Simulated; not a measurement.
# The self-interstitial Ga_i (6-fold void) in GaN (P6_3mc) at charge +3

One charge state (+3) of a self-interstitial in GaN (P6_3mc), run in a cell of 72 host atoms with 1 Ga put in.

Method: plane-wave PAW DFT, r2SCAN and HSE06; relaxation and single points of a defect supercell at fixed charge in a uniform background.

Report form: the programs' logs are mostly left out.

### Step 1. The structure

The cell holds 73 atoms: 37 Ga and 36 N. Its edges and angles: a = 9.549 Å, b = 9.549 Å, c = 10.367 Å, α = 90.0°, β = 90.0°, γ = 120.0°. It derives from GaN (space group P6_3mc). Nearest the centre at fractional (0.721, 0.776, 0.344): Ga73 at 0.00 Å, N43 at 1.87 Å, Ga41 at 1.87 Å, N67 at 1.87 Å, Ga65 at 1.87 Å, N68 at 1.87 Å, Ga66 at 1.87 Å, N35 at 2.91 Å. The cell carries charge +3.

Structure file:

The host's dielectric constants go in as inputs: (5.84, 5.84, 6.02) for the electrons alone, (10.10, 10.10, 11.18) with the ions, computed on the host (DFPT, PBEsol).

The cell's shortest repeat is 9.5 Å.

### Step 2. Relaxing the atoms, r2SCAN

Each atom starts 0.05 Å or so off its site in a random direction: a symmetric start keeps its symmetry, and would miss off-centre moves and Jahn–Teller distortions. Forces are taken at one point at (¼, ¼, ¼). The cell holds 3 electrons fewer than the neutral one, with a uniform background that keeps it neutral on the whole.

Contents of qp3.relax/input.yaml:

```yaml
crystal:
  lattice:
    - [3.18308641, 0.0, 0.0]
    - [-1.5915432, 2.75663369, 0.0]
    - [0.0, 0.0, 5.18358056]
  atoms:
    - { symbol: Ga, position: [0.666667, 0.333333, 0.499108] }
    - { symbol: Ga, position: [0.333333, 0.666667, 0.999108] }
    - { symbol: "N", position: [0.666667, 0.333333, 0.875892] }
    - { symbol: "N", position: [0.333333, 0.666667, 0.375892] }
  supercell: [3, 3, 2]
  defects:
    - { interstitial: { symbol: Ga, position: [0.72109, 0.775513, 0.34375] } }
total_charge: 3
basis:
  ecutwfc: 500
  xc_grid: 2
hamiltonian:
  xc: r2scan
kpoints:
  mp_grid: { grid: [1, 1, 1], shift: [0.25, 0.25, 0.25] }
scf:
  occupations: { method: fixed }
  max_iter: 60
output:
  forces: true
  charged_corrections:
    epsilon: [5.84, 5.84, 6.02]
    static_epsilon: [10.1, 10.1, 11.18]
    defect_position: [0.72109, 0.775513, 0.34375]
relax:
  f_tol: 0.02
  max_steps: 60
  random_displacement: { amplitude: 0.05, seed: 1898 }
checkpoint:
  write: "../qp3.relax.run"
  compress: false
  write_wavefunctions: true
  write_every: 100000
```

On the command line:

```sh
> dft run input.yaml --threads 32 --pin off --max-ram 84787MiB --backend cuda --events-out ev --progress --plain --runs-dir out --max-vram 78GiB
```

Wall time 8.3 s (1 × NVIDIA GB200 with 32 threads of Arm Neoverse V2, shared host); peak memory 1.7 GiB; 26 s of CPU time.

The steps of the relaxation:

| step | energy less that of the first step (eV) | largest force component (eV/Å) |
| --- | --- | --- |
| 1 | 0.0000 | 14.7631 |
| 2 | -8.1294 | 5.7648 |
| 3 | -11.1945 | 1.8715 |
| 4 | -11.6924 | 1.3295 |
| 5 | -11.9762 | 0.6747 |
| 6 | -12.1063 | 0.0780 |
| 7 | -12.1103 | 0.0135 |

The atoms that moved most (Å, from the sites as typed, ahead of the random displacement, the mean shift of all atoms taken out):

| atom | dx | dy | dz | length |
| --- | --- | --- | --- | --- |
| Ga73 | -0.008 | -0.885 | 0.168 | 0.901 |
| Ga41 | -0.139 | 0.094 | -0.210 | 0.269 |
| Ga65 | 0.146 | 0.090 | -0.203 | 0.266 |
| Ga33 | 0.007 | -0.153 | -0.205 | 0.256 |
| Ga66 | -0.003 | 0.172 | 0.152 | 0.230 |
| Ga34 | -0.141 | -0.066 | 0.152 | 0.218 |
| Ga58 | 0.132 | -0.066 | 0.149 | 0.209 |
| N20 | 0.080 | 0.058 | -0.057 | 0.114 |

The largest force component ends at 0.0135 eV/Å, within the tolerance of 0.02 eV/Å. The energy fell by 12.11 eV, counted from the randomly displaced start.

Neighbours of Ga73 at the end:

| atom | distance (Å) |
| --- | --- |
| N43 | 1.934 |
| N35 | 1.938 |
| N67 | 1.938 |
| Ga41 | 2.408 |
| Ga33 | 2.418 |
| Ga65 | 2.420 |
| N36 | 2.517 |
| N68 | 2.522 |
| N60 | 2.540 |
| Ga34 | 2.555 |
| Ga66 | 2.557 |
| Ga58 | 2.558 |

### Step 3. Single point on the relaxed structure

The relaxed structure is kept and the sampling changed to a 2×2×2 shifted mesh. This run also reports how far each state near the gap is spread.

The sampling is now a 2×2×2 shifted mesh.

Contents of qp3.semi/input.yaml:

```yaml
crystal:
  checkpoint: "../qp3.relax.run"
  host: checkpoint
total_charge: 3
basis:
  ecutwfc: 500
  xc_grid: 2
hamiltonian:
  xc: r2scan
kpoints:
  mp_grid: { grid: [2, 2, 2], shift: [0.5, 0.5, 0.5] }
scf:
  occupations: { method: fixed }
  max_iter: 60
output:
  forces: true
  charged_corrections:
    epsilon: [5.84, 5.84, 6.02]
    static_epsilon: [10.1, 10.1, 11.18]
    defect_position: [0.72109, 0.775513, 0.34375]
  eigenvalues: true
  eigenstates: { localisation: true }
checkpoint:
  read: "../qp3.relax.run"
  write: "../qp3.semi.run"
  compress: false
  write_wavefunctions: false
  write_every: 100000
```

Wall time 3.7 s (1 × NVIDIA GB200 with 32 threads); peak memory 1.6 GiB; 27 s of CPU time.

Under r2SCAN at a 2×2×2 shifted mesh the largest force component on this structure is 0.06 eV/Å.

From eigenstates.tsv, first k-point; energies on the run's zero. The participation number counts the atoms that a state is spread over, of 73; bands count from 0.

| spin | band | energy (eV) | occupation | participation | largest share on | share |
| --- | --- | --- | --- | --- | --- | --- |
| both | 323 | 9.079 | 2.00 | 38.8 | N7 | 0.05 |
| both | 324 | 9.148 | 2.00 | 38.5 | N48 | 0.05 |
| both | 325 | 9.162 | 2.00 | 42.0 | N47 | 0.04 |
| both | 326 | 9.208 | 2.00 | 39.0 | N31 | 0.04 |
| both | 327 | 9.413 | 2.00 | 42.8 | N4 | 0.04 |
| both | 328 | 9.482 | 2.00 | 36.3 | N7 | 0.05 |
| both | 329 | 12.633 | 0.00 | 9.6 | Ga73 | 0.28 |
| both | 330 | 13.655 | 0.00 | 61.9 | Ga73 | 0.04 |
| both | 331 | 14.179 | 0.00 | 46.0 | N67 | 0.05 |
| both | 332 | 14.296 | 0.00 | 51.6 | Ga41 | 0.05 |
| both | 333 | 14.472 | 0.00 | 61.3 | Ga58 | 0.04 |

Under r2SCAN at the first k-point of a 2×2×2 shifted mesh, the highest filled state is spread over 36 of 73 atoms, and the lowest empty one, 3.15 eV above it, is spread over 10 of 73 atoms.

### Step 4. Geometry, HSE06

A change of functional changes the forces, most of all where a carrier localises, so the structure is relaxed again under HSE06.

The sampling is now one point at (¼, ¼, ¼).

Contents of qp3.hrelax/input.yaml:

```yaml
crystal:
  checkpoint: "../qp3.relax.run"
  host: checkpoint
total_charge: 3
basis:
  ecutwfc: 420
  xc_grid: 2
hamiltonian:
  xc: hse06
kpoints:
  mp_grid: { grid: [1, 1, 1], shift: [0.25, 0.25, 0.25] }
scf:
  occupations: { method: fixed }
  max_iter: 60
output:
  forces: true
  charged_corrections:
    epsilon: [5.84, 5.84, 6.02]
    static_epsilon: [10.1, 10.1, 11.18]
    defect_position: [0.72109, 0.775513, 0.34375]
relax:
  f_tol: 0.03
  max_steps: 40
  escape_saddle: false
checkpoint:
  write: "../qp3.hrelax.run"
  compress: false
  write_wavefunctions: true
  write_every: 100000
```

It took 16 s on 1 × NVIDIA GB200 with 32 threads; peak memory 2.7 GiB.

Relaxation path:

| step | energy less that of the first step (eV) | largest force component (eV/Å) |
| --- | --- | --- |
| 1 | 0.0000 | 0.1305 |
| 2 | -0.0030 | 0.0494 |
| 3 | -0.0036 | 0.0174 |

The largest force component ends at 0.0174 eV/Å, within the tolerance of 0.03 eV/Å. The energy fell by 0.00 eV.

Neighbours of Ga73 at the end:

| atom | distance (Å) |
| --- | --- |
| N43 | 1.930 |
| N35 | 1.933 |
| N67 | 1.934 |
| Ga41 | 2.411 |
| Ga33 | 2.422 |
| Ga65 | 2.422 |
| N36 | 2.507 |
| N68 | 2.509 |
| N60 | 2.530 |
| Ga34 | 2.555 |
| Ga66 | 2.556 |
| Ga58 | 2.558 |

### Step 5. Single point

This run also reports how far each state near the gap is spread.

Contents of qp3.hyb/input.yaml:

```yaml
crystal:
  checkpoint: "../qp3.hrelax.run"
  host: checkpoint
total_charge: 3
basis:
  ecutwfc: 420
  xc_grid: 2
hamiltonian:
  xc: hse06
kpoints:
  mp_grid: { grid: [1, 1, 1], shift: [0.25, 0.25, 0.25] }
scf:
  occupations: { method: fixed }
  max_iter: 60
output:
  forces: true
  charged_corrections:
    epsilon: [5.84, 5.84, 6.02]
    static_epsilon: [10.1, 10.1, 11.18]
    defect_position: [0.72109, 0.775513, 0.34375]
  eigenvalues: true
  eigenstates: { localisation: true }
checkpoint:
  read: "../qp3.hrelax.run"
  write: "../qp3.hyb.run"
  compress: false
  write_wavefunctions: false
  write_every: 100000
```

Wall time 7.4 s (1 × NVIDIA GB200 with 32 threads); peak memory 2.5 GiB; 39 s of CPU time.

Under HSE06 at one point at (¼, ¼, ¼), the highest filled state is spread over 36 of 73 atoms, and the lowest empty one, 4.12 eV above it, is spread over 10 of 73 atoms.

### Step 6. What came out

- charge: +3
- total moment: none, the run has no spin polarisation
- energy gained in the first finished relaxation of this state as set up: 12.11 eV, from the start as set up
- largest displacement from the places given at the start (HSE06): 0.91 Å, counted against the far atoms
- neighbours of Ga73 (HSE06): N 1.93, N 1.93, N 1.93, Ga 2.41, Ga 2.42, Ga 2.42 Å
- highest filled state at the first k-point (r2SCAN, 2×2×2 shifted mesh): spread over 36 of 73 atoms
- lowest empty state at the first k-point (r2SCAN, 2×2×2 shifted mesh): 3.15 eV above it, spread over 10 of 73 atoms
- highest filled state at the first k-point (HSE06, one point at (¼, ¼, ¼)): spread over 36 of 73 atoms
- lowest empty state at the first k-point (HSE06, one point at (¼, ¼, ¼)): 4.12 eV above it, spread over 10 of 73 atoms

What this shows: At charge +3 the cell relaxes by 12.11 eV from its start (a figure that depends in part on that start) in its first finished relaxation; after the last one (HSE06) atoms stand up to 0.91 Å from the places given at the start; at the first k-point (r2SCAN, 2×2×2 shifted mesh) the highest filled state is spread over 36 of 73 atoms and the lowest empty one lies 3.15 eV above it. The energy fell by 12.110 eV from the randomly displaced start; against the sites as typed, Ga73 ends farthest off, by 0.90 Å, once the mean shift is taken out. Ga73 ends 0.90 Å from where it was put, so the defect's name tells the start alone. Under HSE06, first to last step the energy falls by 0.004 eV; the largest move, 0.010 Å, is that of N68. Limits (HSE06 results): one k-point off the zone centre stands for the whole zone.

[Logs are printed without paths, hosts, clocks, repeated set-up lines and the standing remarks that a program may print on its own settings, such as how far it seeks lower states.]

[Hosts, paths, dates, database ids (printed as entryN), source tags and the programs' standing remarks are cut or masked in the printed files.]

[A defect's name tells the site on which it was built; relaxed atoms can leave that site.]

[For some hosts the program warned that the k-mesh of the response run may be too coarse for force constants and the static dielectric constant; such warnings are not shown here.]
